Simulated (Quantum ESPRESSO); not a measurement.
# Bands by layer and vacuum level of bilayer GaS

Aim: the bands that angle-resolved photoemission would see on bilayer GaS, and the vacuum level.

Calculated with Quantum ESPRESSO 7.5; DFT, PBEsol, plane waves, ultrasoft GBRV pseudopotentials, scalar-relativistic, in the first sound run; inputs show where later runs differ.

This is a report of a sequence of runs, with most program output left out.

### Step 1. The structure

The structure is hexagonal, space group P6_3/mmc (No. 194). Conventional cell: a = 3.585 Å, b = 3.585 Å, c = 15.500 Å, α = 90.00°, β = 90.00°, γ = 120.00°. Nearest to Ga lie 3 S at 2.34 Å and 1 Ga at 2.48 Å. Nearest to S lie 3 Ga at 2.34 Å. Farther neighbours and most contacts between anions are not listed.

Coordinates:

```
CELL_PARAMETERS angstrom
3.58500 0.00000 0.00000
-1.79250 3.10470 0.00000
0.00000 0.00000 15.50000
ATOMIC_POSITIONS crystal
Ga 0.66667 0.33333 0.83000
Ga 0.33333 0.66667 0.33000
Ga 0.66667 0.33333 0.67000
Ga 0.33333 0.66667 0.17000
S 0.66667 0.33333 0.40000
S 0.33333 0.66667 0.90000
S 0.66667 0.33333 0.10000
S 0.33333 0.66667 0.60000
```

### Step 2. Projected DOS and spectra

projwfc.x splits the states by atom and shell, which the spectra need, since each shell has its own cross section.

Contents of projwfc.in:

```
&projwfc
  prefix = 'pes'
  outdir = './tmp'
  filpdos = 'pes'
  ngauss = 0
  degauss = 0.00735
  DeltaE = 0.05
  Emin = -22.48
  Emax = 19.52
/
```

On the command line:

```
> OMP_NUM_THREADS=1 mpirun -n 4 projwfc.x -nk 4 -in projwfc.in > projwfc.out
```

Wall time 3 s (4 MPI ranks of Arm Neoverse V1, shared host).

This step gave:

| Property | Result |
| --- | --- |
| zero of energy | valence-band maximum |
| gap from the DOS mesh | 1.468 eV |
| share of occupied states in no projected shell | 0.0024 of the occupied states in the window |

Maxima picked by a test of local sharpness, so broad peaks and shoulders can be missing; peaks within 0.45 eV of a curve's cut are left out. Valence peaks, by row:

```
photon energy (eV)  binding energy (eV)  height (% of the maximum within 13 eV)  main shell  its share (%)
              21.2                6.569                                   33.66        S 3p          88.33
              21.2                2.569                                     100        S 3p           92.7
              40.8                14.72                                    1131       Ga 3d          98.88
              40.8                6.619                                   39.12        S 3p           56.2
              40.8                2.569                                   77.42        S 3p          88.62
              1487                14.72                                   973.9       Ga 3d           98.4
              1487                12.57                                     100        S 3s          48.31
              1487                6.619                                   38.33       Ga 4s           44.3
              1487                4.119                                   30.64        S 3p          54.33
              1487                2.619                                   42.03        S 3p          71.57
              5415                14.72                                   300.7       Ga 3d          91.86
              5415                12.47                                     100        S 3s          78.04
              5415                6.619                                   61.38       Ga 4s          69.15
              5415                4.169                                   29.28        S 3p          29.91
              5415                2.669                                   31.16        S 3p          50.87
              8048                14.72                                   191.1       Ga 3d          86.38
              8048                12.47                                     100        S 3s          82.08
              8048                6.619                                   69.66       Ga 4s          74.81
              8048                4.169                                   28.49       Ga 4s          37.21
              8048                2.719                                   27.41        S 3p          42.53
```

The spectra weight each projected shell by its atomic cross section (Dirac–Hartree–Slater) and angular factor, for unpolarised light with the analyser at 45° from the beam. Broadening, on top of any smearing of the DOS itself: a Gaussian of 0.35 eV and a Lorentzian of 0.2 eV plus 0.03 times the binding energy (full widths). Curves are cut 10 eV under the photon energy, above any shell that the free atom's threshold puts out of reach, or at the lower edge of the window: 11.2 eV at 21.2 eV, 16.9 eV at 40.8 eV, 16.9 eV at 1486.7 eV, 16.9 eV at 5414.7 eV and 16.9 eV at 8047.8 eV. Dipole terms alone, which is rough above 3 keV; no background, satellites or final-state effects.

How the area divides among the shells (%):

```csv
shell,21.2 eV,40.8 eV,1486.7 eV,5414.7 eV,8047.8 eV
Ga 4p,9.8,1.1,1.9,4.7,5.1
Ga 3d,0.0,80.7,81.1,48.0,34.3
Ga 4s,0.2,1.1,3.0,15.4,22.7
S 3s,0.0,5.3,7.9,25.3,31.9
S 3p,90.0,11.8,6.1,6.6,5.9
```

Cross sections used, in Mb an electron:

| shell | 21.2 eV | 40.8 eV | 1486.7 eV | 5414.7 eV | 8047.8 eV |
| --- | --- | --- | --- | --- | --- |
| Ga 4p | 0.35 | 0.035 | 2.1e-4 | 6.6e-6 | 1.9e-6 |
| Ga 3d | - | 0.40 | 0.0015 | 1.1e-5 | 2.2e-6 |
| Ga 4s | 0.0091 | 0.067 | 5.8e-4 | 4.1e-5 | 1.6e-5 |
| S 3s | - | 0.21 | 9.8e-4 | 4.3e-5 | 1.5e-5 |
| S 3p | 1.1 | 0.14 | 2.5e-4 | 3.5e-6 | 8.4e-7 |

### Step 3. Relaxation

System of this step: GaS. The cell holds 8 atoms: 4 S and 4 Ga. Cell: a = 3.585 Å, b = 3.585 Å, c = 27.400 Å, α = 90.0°, β = 90.0°, γ = 120.0°. It derives from GaS. How the cell was made: sheets cut from a layered crystal; 2 sheets. Regions: L1, 1 atom (1 S); L2, 1 atom (1 Ga); L3, 1 atom (1 Ga); rest, 5 atoms (3 S and 2 Ga). Vacuum lies along c.

Levels and vacuum steps follow bond lengths, so the atoms are relaxed first. A dispersion term is on, which sets the spacing of the sheets.

Contents of relax.in:

```
&control
  calculation = 'relax'
  prefix = 'pes'
  outdir = './tmp'
  pseudo_dir = './pp'
  tprnfor = .true.
  nstep = 45
  forc_conv_thr = 0.00117
/
&system
  ibrav = 0
  nat = 8
  ntyp = 2
  ecutwfc = 40.0
  ecutrho = 200.0
  occupations = 'smearing'
  nbnd = 58
  smearing = 'fd'
  degauss = 0.00147
  vdw_corr = 'dft-d3'
  dftd3_version = 4
/
&electrons
  conv_thr = 4.8e-08
  mixing_beta = 0.3
  electron_maxstep = 120
  mixing_mode = 'local-TF'
/
&ions
/
ATOMIC_SPECIES
S 32.0600 s_pbesol_v1.4.uspp.F.UPF
Ga 69.7230 ga_pbesol_v1.4.uspp.F.UPF
CELL_PARAMETERS angstrom
 3.585000000 0.000000000 0.000000000
 -1.792500000 3.104701073 0.000000000
 0.000000000 0.000000000 27.400000000
ATOMIC_POSITIONS crystal
S 0.333333333 0.666666667 0.726277372
Ga 0.666666667 0.333333333 0.686678832
Ga 0.666666667 0.333333333 0.596167883
S 0.333333333 0.666666667 0.556569343
S 0.666666667 0.333333333 0.443430657
Ga 0.333333333 0.666666667 0.403832117
Ga 0.333333333 0.666666667 0.313321168
S 0.666666667 0.333333333 0.273722628
K_POINTS automatic
6 6 1 0 0 0
```

On the command line:

```
> OMP_NUM_THREADS=1 mpirun -n 4 pw.x -nk 4 -in relax.in > relax.out
```

Run time: 16 min. Hardware: 4 MPI ranks; 64 min of CPU time.

Step by step:

| step | energy less that of the first step (eV) | largest force (eV/Å) |
| --- | --- | --- |
| 1 | 0.0000 | 0.2526 |
| 2 | -0.0045 | 0.1816 |
| 3 | -0.0087 | 0.1463 |
| 4 | -0.0137 | 0.1465 |
| 5 | -0.0173 | 0.1178 |
| 6 | -0.0187 | 0.0941 |
| 7 | -0.0195 | 0.0462 |
| 8 | -0.0197 | 0.0332 |
| 9 | -0.0198 | 0.0371 |
| 10 | -0.0200 | 0.0483 |
| 11 | -0.0202 | 0.0599 |
| 12 | -0.0206 | 0.0744 |
| 13 | -0.0212 | 0.0918 |
| 14 | -0.0220 | 0.1106 |
| 15 | -0.0232 | 0.1330 |
| 16 | -0.0248 | 0.1584 |
| 17 | -0.0264 | 0.1734 |
| 18 | -0.0277 | 0.1572 |
| 19 | -0.0289 | 0.1136 |
| 20 | -0.0296 | 0.0568 |
| 21 | -0.0298 | 0.0055 |

The atoms that moved most (Å):

```csv
atom,dx,dy,dz,length
S8,0.000,0.000,0.174,0.174
S1,0.000,0.000,-0.174,0.174
Ga2,0.000,0.000,-0.163,0.163
Ga7,0.000,0.000,0.163,0.163
Ga6,0.000,0.000,0.107,0.107
Ga3,0.000,0.000,-0.107,0.107
S4,0.000,0.000,-0.091,0.091
S5,0.000,0.000,0.091,0.091
```

A gap read on the k-mesh alone can miss the band edges.

This step gave:

```
free energy       : -23898.4944 eV
Fermi energy      : 2.460 eV
gap on the k-mesh : 1.868 eV
```

The relaxation ends 3.7 meV an atom lower, with a largest force of 0.0055 eV/Å.

### Step 4. Self-consistent run

The self-consistent run comes first.

Contents of scf.in:

```
&control
  calculation = 'scf'
  prefix = 'pes'
  outdir = './tmp'
  pseudo_dir = './pp'
  tprnfor = .true.
/
&system
  ibrav = 0
  nat = 8
  ntyp = 2
  ecutwfc = 40.0
  ecutrho = 200.0
  occupations = 'smearing'
  nbnd = 61
  smearing = 'fd'
  degauss = 0.00147
/
&electrons
  conv_thr = 4.8e-08
  mixing_beta = 0.3
  electron_maxstep = 120
  mixing_mode = 'local-TF'
/
ATOMIC_SPECIES
S 32.0600 s_pbesol_v1.4.uspp.F.UPF
Ga 69.7230 ga_pbesol_v1.4.uspp.F.UPF
CELL_PARAMETERS angstrom
 3.584999900 0.000000000 0.000000000
 -1.792499950 3.104699540 0.000000000
 0.000000000 0.000000000 27.400000080
ATOMIC_POSITIONS crystal
S 0.333333330 0.666666670 0.719914300
Ga 0.666666670 0.333333330 0.680746860
Ga 0.666666670 0.333333330 0.592277780
S 0.333333330 0.666666670 0.553255340
S 0.666666670 0.333333330 0.446744660
Ga 0.333333330 0.666666670 0.407722220
Ga 0.333333330 0.666666670 0.319253140
S 0.666666670 0.333333330 0.280085700
K_POINTS automatic
12 12 1 0 0 0
```

On the command line:

```
> OMP_NUM_THREADS=1 mpirun -n 4 pw.x -nk 4 -in scf.in > scf.out
```

Run time: 2.5 min. Hardware: 4 MPI ranks; 10 min of CPU time.

This step gave:

- free energy: -23896.9041 eV
- Fermi energy: 1.969 eV
- gap on the k-mesh: 1.839 eV

### Step 5. Planar potential and vacuum level

pp.x writes the bare plus Hartree potential and average.x takes its planar mean, whose flat part in the vacuum is the vacuum level.

Contents of pp.in:

```
&inputpp
  prefix = 'pes'
  outdir = './tmp'
  filplot = 'v.dat'
  plot_num = 11
/
```

Contents of average.in:

```
1
v.dat
1.0
400
3
3.779
```

On the command line:

```
> OMP_NUM_THREADS=1 pp.x -in pp.in > pp.out
> OMP_NUM_THREADS=1 average.x < average.in > average.out
```

Run time: 2.4 s. Hardware: 1 MPI rank.

This step gave:

```yaml
ionisation_potential_upper_face: 5.826 eV
upper_vacuum_level_less_the_lowest_empty_level_kohn_sham_affinity: 3.987 eV
ionisation_potential_lower_face: 5.826 eV
```

From the valence-band maximum. Table of planar mean, electrostatic potential by z:

z (Å), planar mean, electrostatic potential (eV) and a bar from the least value:
```
        0        5.8 ##############################
        1        5.8 ##############################
        2        5.8 ##############################
        3        5.8 ##############################
        4        5.8 ##############################
        5        5.8 ##############################
        6        5.6 ##############################
        7        0.7 #####################
        8      -10.2 #
        9       -7.1 #######
       10        2.4 ########################
       11       -7.9 #####
       12      -10.8 
       13        1.8 #######################
       14        4.5 ############################
       15       -9.5 ##
       16       -9.1 ###
       17        0.2 ####################
       18       -1.4 #################
       19       -8.9 ###
       20       -7.5 ######
       21        5.0 #############################
       22        5.8 ##############################
       23        5.8 ##############################
       24        5.8 ##############################
       25        5.8 ##############################
       26        5.8 ##############################
       27        5.8 ##############################
```

### Step 6. Bands by layer

The bands are solved at chosen points on the fixed potential, and their plane-wave coefficients give each state's share by layer.

bands.in, as its differences from scf.in of step 4:

```diff
@@ -1,3 +1,3 @@
 &control
-  calculation = 'scf'
+  calculation = 'bands'
   prefix = 'pes'
@@ -5,3 +5,3 @@
   pseudo_dir = './pp'
-  tprnfor = .true.
+  verbosity = 'high'
 /
@@ -23,2 +23,3 @@
   mixing_mode = 'local-TF'
+  diago_full_acc = .true.
 /
@@ -40,3 +41,12 @@
 S 0.666666670 0.333333330 0.280085700
-K_POINTS automatic
-12 12 1 0 0 0
+K_POINTS crystal
+48
+ 0.33333333 0.33333333 0.00000000 1
+ 0.31666667 0.31666667 0.00000000 1
+ 0.30000000 0.30000000 0.00000000 1
+ 0.28333333 0.28333333 0.00000000 1
+ 0.26666667 0.26666667 0.00000000 1
+ 0.25000000 0.25000000 0.00000000 1
+ ! [... 40 more points ...]
+ 0.36666667 0.26666667 0.00000000 1
+ 0.35000000 0.30000000 0.00000000 1
```

On the command line:

```
> OMP_NUM_THREADS=1 mpirun -n 4 pw.x -nk 4 -in bands.in > bands.out
```

The job ended after 3.5 min (4 MPI ranks; 14 min of CPU time).

A(k,E), total over k along the path and E. Zero: valence-band maximum.

Values in eV⁻¹, 12 rows by 16 columns, each cell a mean:
```
2.7 1.7 1.1 2.0 2.4 3.3 3.9 3.8 3.6 3.0 4.0 3.1 2.3 4.3 3.6 2.9
1.8 2.5 2.8 3.2 3.6 2.5 0.7 1.5 1.8 0.5 0.2 1.0 1.6 0.8 1.2 1.9
1.1 1.9 1.8 0.9 0.6 1.9 2.3 2.0 2.1 3.4 3.0 2.0 1.5 2.8 2.6 1.2
1.0 0.2 0.1 0.0 0.1 0.1 0.8 0.3 0.1 0.1 0.8 1.7 2.3 0.9 0.2 1.0
0.0 0.0 0.0 0.1 0.1 0.1 0.1 0.1 0.1 0.1 0.1 0.1 0.1 0.0 0.0 0.0
0.1 0.1 0.6 1.9 2.0 1.8 1.6 1.7 1.8 1.8 1.0 0.1 0.1 0.1 0.1 0.1
1.9 2.1 1.3 0.2 1.7 5.2 7.7 6.4 3.4 1.4 1.1 1.8 1.6 1.8 1.9 1.8
3.5 2.0 2.3 4.3 4.3 2.7 0.2 1.2 3.4 3.4 5.1 5.5 5.7 3.9 2.8 3.6
0.7 2.9 4.4 2.9 2.4 1.1 1.1 1.0 1.7 2.3 1.5 1.3 1.8 3.7 2.6 0.8
3.7 2.5 0.9 1.7 1.4 0.8 1.1 1.0 1.0 2.1 1.3 0.8 0.2 0.2 2.1 3.6
0.3 0.5 1.9 0.9 0.1 0.1 0.1 0.1 0.1 0.3 1.7 0.4 0.1 0.1 0.1 0.2
1.8 2.3 1.8 1.8 1.7 1.8 1.8 1.8 1.8 1.7 1.9 2.2 2.0 1.9 2.0 1.8
```
Columns: k along the path (Å⁻¹) from 0 to 2.76; rows upwards: E (eV) from -6.93 to 5.24.

A(k,E), top over k along the path and E. Zero: valence-band maximum.

Ten even steps from '_' (0.01 eV⁻¹) to '@' (3.09 eV⁻¹), each cell a mean:
```
......__________..::::--==--::::========::______..--==......
::::::......::::::::::......::::______..--==--------::::::::
______..........::::..________..____________......__________
::..::::::----==--....::..::::::==::..______________..::::::
____..::..________..::............::----::........::::..____
::....________________..::..__________::::--------::....::::
______________________________________________..____________
____________________________________________________________
____________________________________________________________
________________..................__________________________
__________::::::........__..........::..____________________
____..::..__________::**@@##--..________::..________________
::::::__________--==**==..--++====--..____..::::::::::::::::
==--::::....--++::==::______..==..::==**++++====--::::::--==
::....__::++++::--..__________..--....::::::----====::..::::
____..--++--..::..__..............::..______......::::..____
__..----::....__::..............::..........______..::::..__
==--::________::__________________::..________________..--==
__________....______________________....____________________
________::..__________________________....__________________
::::::::____..::......______..........____::..____....::::::
______..::..________............______..::....::::....______
```
Columns: k along the path (Å⁻¹) from 0 to 2.76; rows upwards: E (eV) from -6.93 to 5.24.

A(k,E), middle over k along the path and E. Zero: valence-band maximum.

Ten even steps from '0' (0.0 eV⁻¹) to '9' (4.6 eV⁻¹), each cell a mean:
```
110000001112221133331000023111
111000112111011200012332332111
000111101210000000000011100000
111112233112122232100000001211
000110000121111112221110111000
110000000001210000012223220111
000000000000000000000001000000
000000000000000000000000000000
000000000000000000000000000000
000000001111111110000000000000
000001211111011111210000000000
000110000025963100001100000000
211100003686458553100011111112
222211364320001323575555422222
310014422200000120012344541123
001343112111111111000000123100
022431212111111122211111123210
332000020000000002111000000233
100001200000000000110000000001
000021000000000000011000000000
222200110000000001100210011222
000111000000100000011012211000
```
Columns: k along the path (Å⁻¹) from 0 to 2.76; rows upwards: E (eV) from -6.93 to 5.24.

Peaks of A(k,E) at the labelled points: for each region the eleven nearest the zero at most, each over 6 % of that point's highest, and the highest may be left out; weight and spread sum the levels within three half widths or 0.3 eV, so near peaks share levels. Peaks of the spectral function, the first 40 of 99 rows:

```csv
point,weight on,E (eV),A (1/eV),weight near the peak,rms spread of levels (eV)
K,total,-4.83,6.9,2,0.079
K,total,-4.67,7.203,2,0.079
K,total,-4.37,7.28,3,0.185
K,total,-4.23,6.994,2,0.074
K,total,-2.77,12.71,2,0
K,total,-2.15,12.86,2,0
K,total,-1.67,12.91,2,0
K,total,2.05,6.349,1,0
K,total,2.39,6.426,1,0
K,total,3.55,12.63,2,0
K,total,4.61,12.9,2,0
K,top,-4.81,1.06,0.434,0.073
K,top,-4.67,2.052,0.434,0.073
K,top,-4.37,2.516,0.864,0.176
K,top,-4.23,1.531,0.565,0.071
K,top,-2.77,2.377,0.372,0
K,top,-2.15,4.32,0.677,0
K,top,-1.67,2.852,0.439,0
K,top,2.05,1.336,0.209,0
K,top,2.39,1.732,0.271,0
K,top,3.55,3.115,0.493,0
K,top,4.61,3.163,0.49,0
K,middle,-4.83,3.863,0.887,0.074
K,middle,-4.67,2.345,0.887,0.074
K,middle,-4.37,1.966,1.046,0.189
K,middle,-4.23,3.318,0.747,0.07
K,middle,-2.77,5.452,0.861,0
K,middle,-2.15,2.877,0.443,0
K,middle,-1.67,3.912,0.607,0
K,middle,2.05,1.507,0.239,0
K,middle,2.39,1.052,0.161,0
K,middle,3.55,3.766,0.597,0
K,middle,4.61,2.637,0.406,0
Γ,total,-4.11,6.37,1,0
Γ,total,-3.37,6.241,1,0
Γ,total,-1.41,16.14,8,0.084
Γ,total,-1.23,25.3,8,0.084
Γ,total,-0.87,6.977,1,0
Γ,total,-0.03,6.43,1,0
Γ,total,2.03,6.38,1,0
```

States with weight above 0.08 nearest the zero at K of the zone, within the window kept, -7.2 to 5.3 eV (levels that the program groups as degenerate share a row):

```csv
E (eV),"weight, total","weight, top","weight, middle"
-4.67,1.00,0.30,0.30
-4.37,1.00,0.36,0.24
-4.22,1.00,0.20,0.51
-2.77,2.00,0.37,0.86
-2.15,2.00,0.68,0.44
-1.67,2.00,0.44,0.61
2.04,1.00,0.21,0.24
2.39,1.00,0.27,0.16
3.54,2.00,0.49,0.60
4.61,2.00,0.49,0.41
```

States with weight above 0.08 nearest the zero at Γ of the zone, within the window kept, -7.2 to 5.3 eV (levels that the program groups as degenerate share a row):

```csv
E (eV),"weight, total","weight, top","weight, middle"
-1.41,2.00,0.10,1.61
-1.30,2.00,0.62,0.67
-1.24,2.00,0.90,0.19
-1.19,2.00,0.38,1.12
-0.86,1.00,0.25,0.30
-0.03,1.00,0.26,0.33
2.02,1.00,0.27,0.33
2.43,1.00,0.22,0.39
3.00,1.00,0.23,0.42
3.18,1.00,0.26,0.38
```

States with weight above 0.08 nearest the zero at M of the zone, within the window kept, -7.2 to 5.3 eV (levels that the program groups as degenerate share a row):

```
E (eV)  weight, total  weight, top  weight, middle
 -2.47           1.00         0.41            0.17
 -2.45           1.00         0.33            0.28
 -2.37           1.00         0.18            0.56
 -2.18           1.00         0.13            0.56
 -1.84           1.00         0.30            0.16
 -1.50           1.00         0.25            0.27
  1.84           1.00         0.23            0.29
  2.03           1.00         0.13            0.56
  2.20           1.00         0.39            0.10
  2.51           1.00         0.26            0.34
```

### Step 7. With spin–orbit coupling: self-consistent run

This step: DFT, PBEsol, plane waves, norm-conserving PseudoDojo pseudopotentials, with spin-orbit coupling (Quantum ESPRESSO 7.5).

Spin–orbit coupling splits and shifts levels of heavy atoms, so the bands are solved again with spinors.

scf.in, as its differences from that of step 4:

```diff
@@ -11,8 +11,10 @@
   ntyp = 2
-  ecutwfc = 40.0
-  ecutrho = 200.0
+  ecutwfc = 80.0
+  ecutrho = 320.0
   occupations = 'smearing'
-  nbnd = 61
+  nbnd = 98
   smearing = 'fd'
   degauss = 0.00147
+  noncolin = .true.
+  lspinorb = .true.
 /
@@ -25,4 +27,4 @@
 ATOMIC_SPECIES
-S 32.0600 s_pbesol_v1.4.uspp.F.UPF
-Ga 69.7230 ga_pbesol_v1.4.uspp.F.UPF
+S 32.0600 S.upf
+Ga 69.7230 Ga.upf
 CELL_PARAMETERS angstrom
```

On the command line:

```
> OMP_NUM_THREADS=1 mpirun -n 4 pw.x -nk 4 -in scf.in > scf.out
```

It took 19 min on 4 MPI ranks.

Numbers from this step:

* free energy: -9513.3790 eV
* Fermi energy: 1.846 eV
* gap on the k-mesh: 1.841 eV

### Step 8. With spin–orbit coupling: planar potential

pp.in is that of step 5.

average.in is that of step 5.

On the command line:

```
> OMP_NUM_THREADS=1 pp.x -in pp.in > pp.out
> OMP_NUM_THREADS=1 average.x < average.in > average.out
```

The job ended after 2 s (1 MPI rank).

Numbers from this step:

- ionisation potential, upper face: 5.828 eV
- ionisation potential, lower face: 5.828 eV

(Continued in part 2 of 2.)

[Logs are printed without paths, hosts, clocks, repeated set-up lines and the standing remarks that a program may print on its own settings, such as how far it seeks lower states.]

[Hosts, paths, dates, database ids (printed as entryN), source tags and the programs' standing remarks are cut or masked in the printed files.]

[Maps of the electrostatic potential energy from the unnamed code leave out the sawtooth potential of an applied field or a dipole correction, so their vacuum need not be flat; work functions include it.]
